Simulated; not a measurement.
# NaGdS2: spectral function in the small cell's zone, part 2 of 2

Wanted: the spectral function A(k,E) of NaGdS2 along the parent's path. Spin–orbit coupling is left out of the bands unless a step names it.

DFT, LDA+U, plane-wave PAW, default files, scalar-relativistic.

So far: The starting structure; Unfolding onto the small cell.

## (2) Unfolding onto the small cell (continued)

The DOS has structure finer than the step of the table below, so its rows give means over 1 eV, whole bins alone (the curve runs from -23.9 to 5.12 eV). Peaks (eV: height): total -22.4: 60, -21.6: 13.7, -6.9: 58.8, 4.1: 23.2; S 3p -2.8: 3.02, -2.3: 3.95, -1.6: 5.92, -0.8: 5.25; Gd 4f -6.9: 58.6, 4.1: 21.0; S 3s -10.7: 8.02; Gd 5d 2.9: 1.96, 3.2: 1.72, 3.8: 2.07, 4.7: 2.71.

* holds the states left over by the projection beside any projected weight of its own, shared among the starred shells. DOS against E, zero at the valence-band maximum; means over each step; 7 of 11 lines; values in states/eV/cell:

| E (eV) | total | S 3p | Gd 4f | S 3s | Gd 5d | Gd 6s | Na 3s |
| --- | --- | --- | --- | --- | --- | --- | --- |
| -23 | 0 | 0 | 0 | 0 | 0 | 0 | 0 |
| -22 | 8.20 | 0.0344 | 0 | 0.0152 | 0.00661 | 0.00423 | 0.00396 |
| -21 | 0.804 | 0.00849 | 0 | 0.00123 | 0.00130 | 6.0e-4 | 3.5e-4 |
| -20 | 0.682 | 0.0135 | 0 | 0.0143 | 0.00281 | 0.00238 | 0.00188 |
| -19 | 2.32 | 0.0362 | 0 | 0.0127 | 0.00565 | 0.00321 | 0.00296 |
| -18 | 0 | 0 | 0 | 0 | 0 | 0 | 0 |
| -17 | 0 | 0 | 0 | 0 | 0 | 0 | 0 |
| -16 | 0 | 0 | 0 | 0 | 0 | 0 | 0 |
| -15 | 0 | 0 | 0 | 0 | 0 | 0 | 0 |
| -14 | 0 | 0 | 0 | 0 | 0 | 0 | 0 |
| -13 | 0 | 0 | 0 | 0 | 0 | 0 | 0 |
| -12 | 0.0102 | 2.8e-5 | 0 | 0.00622 | 2.7e-5 | 0.00239 | 0.00148 |
| -11 | 3.82 | 0.00522 | 0.0180 | 3.08 | 0.338 | 0.198 | 0.114 |
| -10 | 0.167 | 1.3e-4 | 6.1e-4 | 0.152 | 0.00533 | 0.00183 | 0.00197 |
| -9 | 0 | 0 | 0 | 0 | 0 | 0 | 0 |
| -8 | 0 | 0 | 0 | 0 | 0 | 0 | 0 |
| -7 | 7.00 | 0.0125 | 6.97 | 0.0121 | 0.00214 | 0.00170 | 0.00146 |
| -6 | 0 | 0 | 0 | 0 | 0 | 0 | 0 |
| -5 | 0 | 0 | 0 | 0 | 0 | 0 | 0 |
| -4 | 0.00165 | 0.00104 | 0 | 0 | 3.5e-4 | 1.8e-4 | 7.6e-5 |
| -3 | 2.15 | 1.46 | 0.00354 | 0.0268 | 0.368 | 0.167 | 0.105 |
| -2 | 4.78 | 3.65 | 0.00951 | 0.0426 | 0.848 | 0.0706 | 0.0794 |
| -1 | 4.42 | 3.86 | 0.0362 | 0.0376 | 0.354 | 0.0223 | 0.0251 |
| 0 | 0.651 | 0.609 | 0.00906 | 0.00124 | 0.0204 | 8.7e-4 | 0.00241 |
| 1 | 0 | 0 | 0 | 0 | 0 | 0 | 0 |
| 2 | 0.336 | 0.0441 | 7.6e-4 | 0.00190 | 0.256 | 0.00824 | 0.00815 |
| 3 | 1.89 | 0.204 | 0.103 | 0.0115 | 1.40 | 0.0348 | 0.0353 |
| 4 | 8.47 | 0.232 | 6.29 | 0.0688 | 1.47 | 0.0490 | 0.140 |

Simulated valence spectra by photon energy, shown to 13 eV, since a deeper line would dwarf them at some energies; the 100 % can be that line's tail at the edge; this run's widths, added to any smearing of the DOS itself: Gaussian 0.3 eV, Lorentzian 0.05 eV plus 0.08 an eV of depth. Intensity against binding energy, zero at the valence-band maximum; values in % of the maximum within 13 eV:

| binding energy (eV) | 21.2 eV | 150 eV | 600 eV | 1486.7 eV | 8047.8 eV |
| --- | --- | --- | --- | --- | --- |
| -1.0 | 0.861 | 0.287 | 0.251 | 0.330 | 1.19 |
| -0.5 | 1.46 | 0.378 | 0.322 | 0.427 | 1.43 |
| 0.0 | 6.37 | 1.05 | 0.775 | 1.04 | 2.68 |
| 0.5 | 45.0 | 6.14 | 4.24 | 5.79 | 12.5 |
| 1.0 | 66.9 | 8.02 | 5.61 | 8.22 | 20.7 |
| 1.5 | 90.6 | 7.97 | 6.11 | 10.5 | 32.4 |
| 2.0 | 69.8 | 6.08 | 4.75 | 8.20 | 26.4 |
| 2.5 | 52.9 | 5.16 | 4.00 | 6.69 | 23.2 |
| 3.0 | 36.2 | 3.59 | 2.96 | 4.96 | 18.5 |
| 3.5 | 8.87 | 1.65 | 1.49 | 2.04 | 6.09 |
| 4.0 | 2.47 | 1.52 | 1.46 | 1.67 | 3.41 |
| 4.5 | 1.36 | 2.02 | 1.98 | 2.14 | 3.43 |
| 5.0 | 0.991 | 3.12 | 3.09 | 3.23 | 4.14 |
| 5.5 | 0.949 | 5.68 | 5.65 | 5.79 | 5.91 |
| 6.0 | 1.40 | 13.7 | 13.7 | 13.8 | 11.3 |
| 6.5 | 4.27 | 53.5 | 53.5 | 53.6 | 37.1 |
| 7.0 | 6.62 | 86.1 | 86.1 | 86.1 | 58.3 |
| 7.5 | 1.81 | 21.8 | 21.8 | 22.0 | 17.9 |
| 8.0 | 0.724 | 7.70 | 7.69 | 8.01 | 9.77 |
| 8.5 | 0.417 | 3.96 | 3.97 | 4.42 | 8.95 |
| 9.0 | 0.285 | 2.56 | 2.59 | 3.28 | 11.0 |
| 9.5 | 0.214 | 2.06 | 2.14 | 3.35 | 17.1 |
| 10.0 | - | 2.34 | 2.59 | 5.31 | 35.7 |
| 10.5 | - | 3.88 | 4.58 | 11.2 | 84.4 |
| 11.0 | - | 3.78 | 4.52 | 11.4 | 88.0 |
| 11.5 | - | 1.99 | 2.29 | 5.50 | 42.4 |
| 12.0 | - | 1.12 | 1.21 | 2.66 | 20.4 |
| 12.5 | - | 0.795 | 0.801 | 1.67 | 13.1 |

Maxima picked by a test of local sharpness, so broad peaks and shoulders can be missing; peaks within 0.45 eV of a curve's cut are left out. Valence peaks, by row:

| photon energy (eV) | binding energy (eV) | height (% of the maximum within 13 eV) | main shell | its share (%) |
| --- | --- | --- | --- | --- |
| 21.2 | 6.854 | 7.673 | Gd 4f | 93.41 |
| 21.2 | 1.654 | 100 | S 3p | 55.24 |
| 150 | 22.4 | 18.36 | Na 2p | 96.89 |
| 150 | 10.75 | 4.329 | S 3s | 76.02 |
| 150 | 6.854 | 100 | Gd 4f | 99.81 |
| 150 | 1.604 | 8.345 | S 3p | 89.57 |
| 150 | 0.8541 | 8.435 | S 3p | 87.1 |
| 600 | 22.25 | 7.107 | Na 2p | 74.14 |
| 600 | 10.75 | 5.187 | S 3s | 76.32 |
| 600 | 6.854 | 100 | Gd 4f | 99.84 |
| 600 | 1.654 | 6.486 | S 3p | 69.28 |
| 600 | 0.8541 | 5.822 | S 3p | 76.14 |
| 1487 | 21.6 | 15.75 | Gd 5p | 80.98 |
| 1487 | 19.45 | 14.6 | Gd 5p | 95.47 |
| 1487 | 10.75 | 13.09 | S 3s | 83.64 |
| 1487 | 6.854 | 100 | Gd 4f | 99.58 |
| 1487 | 1.654 | 11.37 | S 3p | 51.75 |
| 8048 | 21.5 | 217.6 | Gd 5p | 98.43 |
| 8048 | 19.45 | 233.2 | Gd 5p | 99.34 |
| 8048 | 10.75 | 100 | S 3s | 89.29 |
| 8048 | 6.854 | 67.1 | Gd 4f | 94.27 |
| 8048 | 1.654 | 35.84 | Gd 5d | 58.49 |

Shapes are the site's partial DOS without matrix elements, which overweights lines from ligand s bands. The intensity by emission energy less the core level's binding energy, zero at the valence-band maximum; read off at these points; values in % of the unpolarised maximum:

| emission energy less the core level's binding energy (eV) | S K-beta | S K-beta, E along x | S K-beta, E along y | S K-beta, E along z | S L2,3 |
| --- | --- | --- | --- | --- | --- |
| -23.0 | 0.294 | 0.298 | 0.298 | 0.286 | 0.364 |
| -22.0 | 0.475 | 0.487 | 0.487 | 0.452 | 0.598 |
| -21.0 | 0.530 | 0.550 | 0.550 | 0.491 | 0.693 |
| -20.0 | 0.595 | 0.616 | 0.616 | 0.553 | 0.919 |
| -19.0 | 0.569 | 0.603 | 0.603 | 0.501 | 0.960 |
| -18.0 | 0.349 | 0.368 | 0.368 | 0.312 | 0.764 |
| -17.0 | 0.255 | 0.263 | 0.263 | 0.238 | 0.860 |
| -16.0 | 0.233 | 0.237 | 0.237 | 0.224 | 1.16 |
| -15.0 | 0.240 | 0.243 | 0.243 | 0.235 | 1.74 |
| -14.0 | 0.265 | 0.267 | 0.267 | 0.261 | 2.99 |
| -13.0 | 0.307 | 0.308 | 0.308 | 0.305 | 6.49 |
| -12.0 | 0.379 | 0.378 | 0.378 | 0.381 | 23.2 |
| -11.0 | 0.488 | 0.487 | 0.487 | 0.489 | 92.7 |
| -10.0 | 0.570 | 0.572 | 0.572 | 0.564 | 47.8 |
| -9.0 | 0.711 | 0.715 | 0.715 | 0.703 | 10.1 |
| -8.0 | 0.983 | 0.991 | 0.991 | 0.967 | 4.04 |
| -7.0 | 1.51 | 1.53 | 1.53 | 1.48 | 2.59 |
| -6.0 | 2.19 | 2.21 | 2.21 | 2.15 | 1.48 |
| -5.0 | 3.96 | 4.01 | 4.01 | 3.86 | 0.957 |
| -4.0 | 11.1 | 11.3 | 11.3 | 10.6 | 0.800 |
| -3.0 | 44.7 | 45.2 | 45.2 | 43.6 | 2.06 |
| -2.0 | 87.6 | 89.7 | 89.7 | 83.6 | 2.89 |
| -1.5 | 99.2 | 99.6 | 99.6 | 98.5 | 3.09 |
| -1.4 | 99.9 | 99.6 | 99.6 | 100 | 3.08 |
| -1.2 | 99.2 | 97.7 | 97.7 | 102 | 2.90 |
| -1.0 | 95.7 | 93.5 | 93.5 | 100 | 2.49 |
| 0.0 | 34.9 | 33.4 | 33.4 | 37.8 | 0.474 |
| 1.0 | 7.16 | 6.98 | 6.98 | 7.54 | 0.248 |

Window up to 5.1 eV. Shell moments, by row:

| element | shell | occupied states an atom | centre of occupied part (eV) | rms width of occupied part (eV) | centre up to the window's top (eV) | rms width up to the window's top (eV) |
| --- | --- | --- | --- | --- | --- | --- |
| Gd | 6s | 0.4756 | -6.559 | 4.686 | -4.152 | 6.051 |
| Gd | 5p | 5.836 | -20.49 | 1.075 | -20.49 | 1.075 |
| Gd | 6p* | 0.1983 | -4.578 | 4.363 | 0.2687 | 5.192 |
| Gd | 5d | 1.953 | -3.656 | 3.763 | 1.536 | 4.092 |
| Gd | 4f | 7.045 | -6.809 | 0.5657 | -1.419 | 5.507 |
| S | 3s | 1.703 | -10.61 | 1.94 | -9.798 | 3.898 |
| S | 3p | 4.849 | -1.785 | 2.015 | -1.42 | 2.401 |
| Na | 3s | 0.34 | -5.834 | 4.763 | -0.06975 | 6.019 |
| Na | 2p | 5.988 | -22.4 | 0.01204 | -22.4 | 0.01204 |
| Na | 3p* | 0.05494 | -2.409 | 2.885 | 2.883 | 2.845 |

Shapes are the site's partial DOS without matrix elements, which overweights lines from ligand s bands. Emission peaks, by row:

| line | energy (eV) | height (%) |
| --- | --- | --- |
| S K-beta | -1.354 | 100 |
| S K-beta, E along x | -1.454 | 99.75 |
| S K-beta, E along y | -1.454 | 99.75 |
| S K-beta, E along z | -1.204 | 102.2 |
| S L2,3 | -10.75 | 100 |

The spectra weight each projected shell by its atomic cross section (Dirac–Hartree–Slater) and angular factor, for unpolarised light with the analyser at 60° from the beam. Broadening, on top of any smearing of the DOS itself: a Gaussian of 0.3 eV and a Lorentzian of 0.05 eV plus 0.08 times the binding energy (full widths), Fermi edge at 20 K. Curves are cut 10 eV under the photon energy, above any shell that the free atom's threshold puts out of reach, or at the lower edge of the window: 9.7 eV at 21.2 eV, 23.9 eV at 150 eV, 23.9 eV at 600 eV, 23.9 eV at 1486.7 eV and 23.9 eV at 8047.8 eV. A star in tables and legends marks shells that hold the states left over by the projection (0.3 % of the filled ones), a stand-in for orbitals that the files don't project on. Dipole terms alone, which is rough above 3 keV; no background, satellites or final-state effects.

Share of each shell in the spectrum's area (%), by photon energy:

| shell | 21.2 eV | 150 eV | 600 eV | 1486.7 eV | 8047.8 eV |
| --- | --- | --- | --- | --- | --- |
| Gd 5p | 0.0 | 2.4 | 8.5 | 27.4 | 76.4 |
| Gd 5d | 33.8 | 0.1 | 1.5 | 3.8 | 3.0 |
| Gd 4f | 3.8 | 58.2 | 69.0 | 47.9 | 5.1 |
| S 3s | 0.0 | 3.1 | 4.5 | 8.6 | 11.7 |
| S 3p | 62.1 | 9.3 | 6.7 | 6.1 | 1.7 |
| Na 2p | 0.0 | 26.8 | 9.7 | 6.0 | 1.1 |

States with weight above 0.08 nearest the zero at Γ of the zone, within the window kept, -3.5 to 6.5 eV (levels that the program groups as degenerate share a row):

| E (eV) | weight, total | spin |
| --- | --- | --- |
| -3.44 | 0.12 | up |
| -3.35 | 0.11 | down |
| -1.85 | 0.28 | up |
| -1.70 | 0.24 | down |
| -0.33 | 0.87 | down |
| -0.20 | 1.88 | down |
| -0.10 | 0.88 | up |
| 0.00 | 1.90 | up |
| 2.97 | 1.32 | up |
| 3.48 | 0.67 | up |

States with weight above 0.08 nearest the zero at X of the zone, within the window kept, -3.5 to 6.5 eV (levels that the program groups as degenerate share a row):

| E (eV) | weight, total | spin |
| --- | --- | --- |
| -2.15 | 0.93 | down |
| -1.66 | 0.10 | up |
| -1.53 | 0.09 | down |
| -1.42 | 0.15 | up |
| -1.32 | 0.14 | down |
| -0.89 | 0.91 | down |
| -0.84 | 0.94 | down |
| -0.81 | 0.92 | up |
| -0.80 | 0.94 | up |
| 1.79 | 0.72 | up |

States with weight above 0.08 nearest the zero at U of the zone, within the window kept, -3.5 to 6.5 eV (levels that the program groups as degenerate share a row):

| E (eV) | weight, total | spin |
| --- | --- | --- |
| -2.18 | 0.55 | up |
| -2.12 | 0.62 | down |
| -2.07 | 0.91 | up |
| -1.95 | 0.89 | down |
| -1.71 | 0.54 | up |
| -1.59 | 0.55 | down |
| -0.95 | 0.29 | down |
| -0.93 | 0.33 | up |
| -0.70 | 0.45 | down |
| -0.66 | 0.46 | up |

States with weight above 0.08 nearest the zero at K of the zone, within the window kept, -3.5 to 6.5 eV (levels that the program groups as degenerate share a row):

| E (eV) | weight, total | spin |
| --- | --- | --- |
| -2.30 | 0.66 | up |
| -2.17 | 0.65 | down |
| -2.10 | 0.94 | up |
| -2.03 | 0.94 | down |
| -1.75 | 0.54 | up |
| -1.69 | 0.56 | down |
| -1.35 | 0.14 | up |
| -1.28 | 0.13 | down |
| -0.85 | 0.69 | up |
| -0.82 | 0.67 | down |

At this lattice the functional leaves a pressure of -3.3 GPa, which narrows the bands against the functional's own equilibrium.

## (3) Another try

In this try the input is made faulty on purpose, to show what that does.

This step: DFT, LDA+U, plane-wave PAW, default files, scalar-relativistic; changed: total_charge = -6, scf.max_iter = 100.

Input file input.yaml:

```yaml
crystal:
  lattice:
    - [2.0069, 1.1586842552, 6.626]
    - [-2.0069, 1.1586842552, 6.626]
    - [0.0, -2.3173685105, 6.626]
  atoms:
    - { symbol: Gd, position: [0.5, 0.5, 0.5], spin: 7.0 }
    - { symbol: S, position: [0.75668, 0.75668, 0.75668] }
    - { symbol: S, position: [0.24332, 0.24332, 0.24332] }
    - { symbol: Na, position: [0.0, 0.0, 0.0] }
magnetization:
  spin_polarized: true
kpoints:
  mp_grid: { grid: [8, 8, 8] }
scf:
  occupations: { method: fermi_dirac, width: 0.02 }
  n_extra_bands: 10
  max_iter: 100
hamiltonian:
  xc: lda
  pseudopotentials: { kind: paw }
  hubbard: [{ species: Gd, l: f, u_eff: 6 }]
output:
  forces: true
  stress: true
  eigenstates:
    kpoints:
      - [0.0, 0.0, 0.0]
      - [-0.1258975, -0.12679825, -0.25089425]
      - [-0.251795, -0.2535965, 0.4982115]
      - [-0.3776925, -0.38039475, 0.24731725]
      - [0.49641, 0.492807, -0.003577]
      - [-0.3151855, -0.3183385, 0.122781]
      # [... 12 more points ...]
      - [4.0e-05, -0.251748, 0.251868]
      - [-0.251775, -0.3794705, 0.1241455]
    e_range: [-7.0, 6.0]
    unfold: { supercell_matrix: [[-1, 2, 0], [0, 2, -1], [-1, 2, -1]] }
total_charge: -6
```

Command:

```bash
$ dft run input.yaml --threads 4 --pin off --max-ram 10240MiB --backend cpu --events-out ev --progress --plain --runs-dir out
```

Numbers of over 12 decimals in the logs are rounded to 6 here.

The log of the run:

```text
[...]
Crystal: 4 atoms, lattice volume = 92.447 Å³
Basis set: ecut = 420 eV, 1799 PW (Γ), FFT grids on a1−a3, a2−a3, a3
Bands: 33, of which v1, the nominal top of the filled ones, is band 23 counted from 1 (22 counted from 0)
Symmetry: 12 space group operations
[...]
k-points: 65 of 512
[...]
Starting moments: Σ|m| = 7 μB on 1 of 4 sites
[...]
SCF iter   1: F=—  HF=-11706.932555 eV  |F-HF|=—  |Δ(HF+E_count)|=         —  Δρ=7.38e-1 (↑7.38e-1 ↓1.79e-1)  dr2=1.04e3  dr2_m=7.57e1  M=1.591 μB ∫|m|=1.591 μB  β_m=0.30  ethr=3.10e-3  ⟨swp⟩=9.4  Hψ=25629  notcnv=0
[...]
spin=Collinear: Kerker preconditioning applied to the charge; magnetization (m = ρ↑ − ρ↓) channel mixes plain (no charge-response kernel on spin).
SCF iter   2: F=—  HF=-12282.619979 eV  |F-HF|=—  |Δ(HF+E_count)|=    5.76e2  Δρ=1.22e-1 (↑1.00e-1 ↓1.22e-1)  dr2=4.39e1  dr2_m=5.92e0  M=6.448 μB ∫|m|=6.540 μB  β_m=0.29  ethr=3.10e-3  ⟨swp⟩=14.5  Hψ=51230  notcnv=0  defer=430
[...]
SCF iter  14: F=-12279.396821 eV  HF=-12279.396821 eV  |F-HF|=2.94e-9  |Δ(HF+E_count)|=   1.69e-8  Δρ=1.56e-6 (↑7.51e-7 ↓1.56e-6)  dr2=2.56e-9  dr2_m=5.73e-10  M=7.203 μB ∫|m|=7.392 μB  ethr=8.61e-11  ⟨swp⟩=15.5  Hψ=31325  notcnv=0
SCF 1 converged in 14 iterations: F = -12279.396821 eV  dr2 = 2.56e-9
[...]
the search or the solves at the SCF's close seem to have found levels that the self-consistency loop had missed (the run counts 1). By its estimate they hold under 1e-12 electrons; where the run keeps them, the occupations were computed again with them
NSCF: frozen V_eff on 20 k-points
SCF converged after 14 iterations
Magnetization: 7.2028 μB (26.1014 up, 18.8986 down)
Absolute magnetization: 7.3924 μB (∫|ρ↑−ρ↓|, with the PAW one-centre terms)
[...]
Per-site moments (μB) at R_I (Å): [(7.090778, 1.144039), (-0.012943, 1.144039), (-0.012943, 1.144039), (-0.00560896, 1.207698)]
Free energy (F): -12279.396821 eV
[...]
Internal energy: -12279.392596 eV  (E = F + TS)
E sigma→0 (E₀):  -12279.394709 eV
Entropy (-TS):   -0.004225 eV (-1.056 meV/atom)
Fermi energy:    10.844001 eV
[...]
--- Forces (eV/Å), atoms counted from 1 ---
  atom   1  Gd    -0.00000000    -0.00000000     0.00000000
  atom   2  S      0.00000000    -0.00000000     0.67277450
  atom   3  S      0.00000000     0.00000000    -0.67277450
  atom   4  Na     0.00000000     0.00000000     0.00000000
  max |Σ_I F_I| component: 2.22e-16 eV/Å
--- Stress (GPa, compression-positive) ---
      -23.519641       0.000000       0.000000
        0.000000     -23.519641      -0.000000
        0.000000      -0.000000     -21.193827
  P = ⅓ Tr σ = -22.7444 GPa (-227.444 kbar)
--- Band table (eV; the first three rows and the last of 130) ---
  k-point 0 ↑: bands = [... 19 lower, 4.0797, 5.5514, 5.7308, 5.7308, 8.4711, 9.4986, 9.4986, 9.8343, ... 6 higher]
  k-point 1 ↑: bands = [... 19 lower, 4.1256, 4.9688, 5.5332, 5.5556, 8.9935, 9.3201, 9.8666, 10.1087, ... 6 higher]
  k-point 2 ↑: bands = [... 19 lower, 3.7545, 4.1734, 5.1864, 5.2156, 8.8440, 9.6474, 10.6450, 10.9334, ... 6 higher]
  k-point 64 ↓: bands = [... 19 lower, 10.4563, 11.0210, 11.7562, 12.3211, 12.3211, 12.3339, 12.3339, 12.5132, ... 6 higher]
Occupation matrices written to <dir>
```

It took 11 s on 4 threads of Intel Xeon Platinum 8488C (Sapphire Rapids), shared host; peak memory 0.79 GiB.

Residual by cycle:

cycle, log10 residual and a bar from the least value:
```
        1        3.0 ##############################
        2        1.6 ##########################
        3        1.5 ##########################
        5        0.0 ######################
        6       -0.6 #####################
        7       -1.2 ###################
        8       -2.5 ################
        9       -3.1 ##############
       10       -4.0 ############
       12       -6.7 #####
       13       -7.4 ###
       14       -8.6
```

The cycle converged. A setting was moved off its sound value on purpose, so this run is a test.

The fault put into the input: a charge that the system can't hold (total_charge = -6).

Side by side:

| quantity | this run | sound run | difference |
| --- | --- | --- | --- |
| free energy (eV) | -12279.40 | -12339.76 | 60.4 |
| energy at zero smearing (eV) | -12279.39 | -12339.76 | 60.4 |
| Fermi energy (eV) | 10.844 | 7.2118 | 3.63 |
| magnetization (μB) | 7.2028 | 7 | 0.203 |
| absolute magnetization (μB) | 7.3924 | 7.1761 | 0.216 |
| pressure (GPa) | -22.744 | -3.3219 | -19.4 |

The two runs differ clearly in the pressure: -22.7 GPa against -3.32 GPa.

## (4) Outcome

| Item | Value |
| --- | --- |
| least gap of the main run, on its meshes and path | 1.79 eV |
| valence top among the solved points | 0.00 eV, weight 0.95 at (0.00, 0.00, 0.00) of the small cell's zone |
| conduction bottom among the solved points | 1.78 eV, weight 0.72 at (0.50, 0.00, 0.50) of the small cell's zone |
| weight of the stored levels near the edges (6 eV each way at most) held by levels of under half a state | 27 %, in 12.9 levels a point |
| strongest listed peak within 13 eV of the zero, at 1486.7 eV | 6.9 eV binding, mostly Gd 4f |
| strongest listed peak within 13 eV of the zero, at 21.2 eV | 1.7 eV binding, mostly S 3p |
| Gd 4f centre of the filled part | -6.81 eV (7.0 states an atom) |

What this shows: In NaGdS2, 26 % of the unfolded weight of the stored levels near the edges (6 eV each way at most) lies in levels of weight 0.8 or more, which follow one band of the small cell, and 27 % in levels under 0.5; close or degenerate levels can share a band's weight without a visible splitting, and the cell has a gap of 1.79 eV. At 21.2 eV the valence spectrum has its highest listed peak within 9.25 eV at 1.7 eV (S 3p). At 1486.7 eV the valence spectrum has its highest listed peak within 13 eV at 6.9 eV (Gd 4f). The shell named is the one with most of the intensity, cross sections included, not always the one with most states there. The state is magnetic, reached from one typed start; no other magnetic start was tried. Band theory can't give the multiplets or the screened and unscreened peaks that open f shells show in photoemission, so the f part is a rough guide. Spin–orbit coupling is left out, which matters for the heavy atoms here. Semilocal Kohn–Sham gaps are too small. The small cell is a construct: the lattice that results if the sites told apart by the superstructure are taken as alike. No such crystal need exist. Point labels of the unfolded spectra are those of the small cell's ideal zone; band tables of other cells use their own zones, and a strained cell shifts the points a little. In an ordered cell, fractional weights come from the new period, which folds the small cell's bands onto each other and mixes them.

[Logs are printed without paths, hosts, clocks, repeated set-up lines and the standing remarks that a program may print on its own settings, such as how far it seeks lower states.]

[Hosts, paths, dates, database ids (printed as entryN), source tags and the programs' standing remarks are cut or masked in the printed files.]

[Maps of the electrostatic potential energy from the program leave out the sawtooth potential of an applied field or a dipole correction, so their vacuum need not be flat; work functions include it.]
